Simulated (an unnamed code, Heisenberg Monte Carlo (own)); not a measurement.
**MnC4N6: checking a spin model with pencil and paper**

Task: from a short table of exchange couplings for MnC4N6, derive the molecular field and what follows from it.

Main program and level: unnamed code; PBEsol with U = 4 eV on Mn d; plane-wave spin-polarised DFT, collinear, default PAW files, exchange couplings from one run's states.

In doubt: warnings of the run leave room for a lower electronic state (unnamed code), so energies may not be the lowest and differences between runs may mislead; couplings from runs with rigid moments are approximate, which bears on exchange couplings and what follows from them.

## Step 1: The structure

It takes space group Pnnm (No. 58, orthorhombic). The conventional cell has a = 6.262 Å, b = 7.443 Å, c = 7.521 Å, α = 90.00°, β = 90.00°, γ = 90.00°. Mn has 6 N at 2.16 to 2.39 Å nearest. Nearest to C lie 2 N at 1.18 to 1.31 Å. Nearest to N lie 1 C at 1.18 Å and 1 Mn at 2.16 Å. Nearest to N lie 2 C at 1.31 Å and 1 Mn at 2.39 Å. Farther neighbours and most contacts between anions are not listed.

Structure file:

```
Mn C N
1.0
     6.26153    0.00000    0.00000
     0.00000    7.44341    0.00000
     0.00000    0.00000    7.52123
Mn C N
2 8 12
Direct
  0.00000 0.00000 0.00000
  0.50000 0.50000 0.50000
  0.73877 0.14633 0.34901
  0.73877 0.14633 0.65099
  0.23877 0.35367 0.84901
  0.26123 0.85367 0.34901
  0.76123 0.64633 0.15099
  0.26123 0.85367 0.65099
  0.23877 0.35367 0.15099
  0.76123 0.64633 0.84901
  0.21057 0.90567 0.20753
  0.71057 0.59433 0.70753
  0.17306 0.28640 0.00000
  0.21057 0.90567 0.79247
  0.28943 0.40567 0.29247
  0.32694 0.78639 0.50000
  0.28943 0.40567 0.70753
  0.78943 0.09433 0.79247
  0.82694 0.71361 0.00000
  0.78943 0.09433 0.20753
  0.67306 0.21360 0.50000
  0.71057 0.59433 0.29247
```

## Step 2: Given

input.yaml

```yaml
crystal:
  lattice:
    - [6.261533, 0.0, 0.0]
    - [0.0, 7.443409, 0.0]
    - [0.0, 0.0, 7.521227]
  atoms:
    - { symbol: Mn, position: [0.0, 0.0, 0.0], spin: 4.2 }
    - { symbol: Mn, position: [0.5, 0.5, 0.5], spin: -4.2 }
    - { symbol: C, position: [0.738769, 0.146335, 0.34901] }
    - { symbol: C, position: [0.738769, 0.146335, 0.65099] }
    - { symbol: C, position: [0.238769, 0.353665, 0.84901] }
    - { symbol: C, position: [0.261231, 0.853665, 0.34901] }
    - { symbol: C, position: [0.761231, 0.646335, 0.15099] }
    - { symbol: C, position: [0.261231, 0.853665, 0.65099] }
    - { symbol: C, position: [0.238769, 0.353665, 0.15099] }
    - { symbol: C, position: [0.761231, 0.646335, 0.84901] }
    - { symbol: "N", position: [0.210565, 0.905674, 0.20753] }
    - { symbol: "N", position: [0.710565, 0.594326, 0.70753] }
    - { symbol: "N", position: [0.173064, 0.286395, 0.0] }
    - { symbol: "N", position: [0.210565, 0.905674, 0.79247] }
    - { symbol: "N", position: [0.289435, 0.405674, 0.29247] }
    - { symbol: "N", position: [0.326936, 0.786395, 0.5] }
    - { symbol: "N", position: [0.289435, 0.405674, 0.70753] }
    - { symbol: "N", position: [0.789435, 0.094326, 0.79247] }
    - { symbol: "N", position: [0.826936, 0.713605, 0.0] }
    - { symbol: "N", position: [0.789435, 0.094326, 0.20753] }
    - { symbol: "N", position: [0.673064, 0.213605, 0.5] }
    - { symbol: "N", position: [0.710565, 0.594326, 0.29247] }
magnetization:
  spin_polarized: true
kpoints:
  mp_grid: { grid: [6, 4, 4] }
  band_path:
    path:
      - [0.0, 0.0, 0.0]
      - [0.0, 0.0, -0.5]
      - [0.0, 0.5, -0.5]
      - [0.0, 0.5, 0.0]
      - [0.0, 0.0, 0.0]
      - [-0.5, 0.5, 0.0]
      - [-0.5, 0.5, -0.5]
    npoints: 11
hamiltonian:
  xc: pbesol
  hubbard:
    sites: [{ species: Mn, l: d, u_eff: 4.0, starting_ns: occupation_matrices }]
    projectors: ortho-atomic
scf:
  occupations: { method: fermi_dirac, width: 0.1 }
  lower_state_search: "off"
output:
  write_bands: true
  eigenstates:
    nscf_kmesh: { grid: [6, 4, 4] }
    top_band: c91
    exchange_couplings: { magnetic: [{ species: Mn }] }
checkpoint:
  read: ground.run
```

On the command line:

```
$ dft run input.yaml --threads 16 --pin off --max-ram 30720MiB --backend cpu --events-out ev --progress --plain --runs-dir out
```

Numbers of over 12 decimals in the logs are rounded to 6 here.

The program printed:

```text
[...]
k-point 0 ↑: bands = [... 57 lower, 0.4483, 0.4610, 0.5576, 0.8882, 5.1142, 5.1621, 5.4878, 5.7884, ... 23 higher]
  k-point 1 ↑: bands = [... 57 lower, 0.4522, 0.4556, 0.5361, 0.9524, 5.0658, 5.2980, 5.4112, 5.6147, ... 23 higher]
  k-point 2 ↑: bands = [... 57 lower, 0.3832, 0.4342, 0.6051, 1.0465, 4.9975, 5.2229, 5.6000, 5.7262, ... 23 higher]
  k-point 41 ↓: bands = [... 57 lower, 0.3312, 0.4574, 0.6255, 1.0073, 5.0960, 5.3857, 5.4003, 5.6731, ... 23 higher]
Occupation matrices written to <dir>
[key lines of the parts left out:]
SCF converged after 11 iterations
Magnetization: 0.0000 μB (61.0000 up, 61.0000 down)
Free energy (F): -14244.746354 eV
Fermi energy:    3.011384 eV
```

Elapsed: 5.3 min, on 16 threads of Arm Neoverse V2, shared host; peak memory 5.7 GiB; 78 min of CPU time.

This run about the antiferromagnetic state, at constrained moments, gave the couplings below. The convention is E = −Σ J_ij e_i·e_j over ordered pairs of unit vectors, so every pair counts twice and J > 0 favours parallel moments. The Mn atoms that carry the moments see the same couplings, so one of them stands for all; s is +1 for neighbours whose moment is parallel in this state and −1 for opposed ones.

| distance (Å) | neighbours z | s | J (meV) |
| --- | --- | --- | --- |
| 6.15 | 8 | -1 | -0.415 |
| 6.26 | 2 | +1 | -0.00123 |
| 7.44 | 2 | +1 | 9e-05 |
| 7.52 | 2 | +1 | -0.302 |

Shells beyond 7.52 Å are left out: from this cut on the running sum stays, over the next shells, within 2.5 % of the sum out to 10.6 Å, so closeness to the program's value is partly built in; the exercise shows the formula.

## Step 3: The molecular field

Replace the neighbours of one spin by their thermal mean, ⟨e_j⟩ = s_j m ẑ. Since each pair enters the energy twice, the spin feels E = −h e_z with h = 2 J₀ m and J₀ = Σ z s J. A classical unit vector in this field has m = L(h/k_BT), and the Langevin function starts as L(x) ≈ x/3. A solution with m ≠ 0 first appears where 2 J₀/(3 k_BT) = 1.

| distance (Å) | z × s × J | term (meV) | running J₀ (meV) | 2 J₀/3k_B (K) |
| --- | --- | --- | --- | --- |
| 6.15 | 8 × (-1) × (-0.415) | 3.32 | 3.32 | 25.7 |
| 6.26 | 2 × (+1) × (-0.00123) | -0.00246 | 3.32 | 25.7 |
| 7.44 | 2 × (+1) × (9e-05) | 1.8e-4 | 3.32 | 25.7 |
| 7.52 | 2 × (+1) × (-0.302) | -0.604 | 2.71 | 21.0 |

With k_B = 0.08617 meV/K: T = 2 × 2.714 / (3 × 0.08617) = 21.0 K. The program, summing all shells, gives 21.0 K.

## Step 4: Energies of other orders

The energy of a collinear order is −Σ z s J a spin, with the signs s of that order. Summed by program over every pair out to 10.6 Å, against the free energies of self-consistent runs at a smearing of 0.1 eV (meV a magnetic atom, above «antiferro +−»; q in fractions of the reciprocal vectors of the smallest cell):

| typed order | from the couplings | self-consistent | largest moment (μB) |
| --- | --- | --- | --- |
| ferro ++ | 6.64 | 6.71 | 4.19 |

## Step 5: Summary of results

```
J₀ from the table                     : 2.71 meV
mean-field temperature by hand        : 21.0 K
mean-field temperature of the program : 21.0 K
```

The table gives J₀ = 2.71 meV and a mean-field temperature of 21.0 K, 0.054 % from the program's value. Summed by distance, the neighbours at 6.15 Å support the order most, with 3.32 meV. The negative terms, 2 of 4, work against the order and lower J₀ by 0.606 meV together. The couplings miss the energies of the other orders by up to 1 %; leaving out the last 1 Å of pairs moves the sums by under 0.01 meV. Fluctuations lower the estimate: 13.6 K by Tyablikov, 14.2 K by Monte Carlo (own code), smoothed heat-capacity peak and 15.6 K by its susceptibility peak, against 21.0 K in mean field.

Caveats: In sibling runs with other settings (the kind of rotation, the Hubbard U, the functional and Hund's J; 6 of 6 at rigid moments) the mean-field temperature, where this order stays the lowest by its couplings, runs from 17.3 to 67.7 K. This exercise is set only for crystals whose listed pairs give the program's mean-field value within 4 %, so that agreement is no test of the method. Temperatures are for classical spins of fixed length. The cell is a computed entry of a database, at its computed volume; whether it is the phase that this substance takes at low temperature was not checked, so the results belong to this structure alone. Left out of this account: 1 Monte Carlo run that failed a check (kept pairs that miss the full mean field or do not join the spins in all directions, a cold end out of equilibrium, or a doubtful anisotropy). The program's own search for lower states was off in the run that this rests on.

[Logs and program files are shortened in this print: banners, set-up blocks, solver, clock and traceback lines can be left out without a mark of their own.]

[Logs are printed without paths, hosts, clocks, repeated set-up lines and the standing remarks that a program may print on its own settings, such as how far it seeks lower states.]

[Hosts, paths, dates, database ids (printed as entryN), source tags and the programs' standing remarks are cut or masked in the printed files.]

[Where a cell is said to come from a database of computed structures, the database is the Materials Project.]
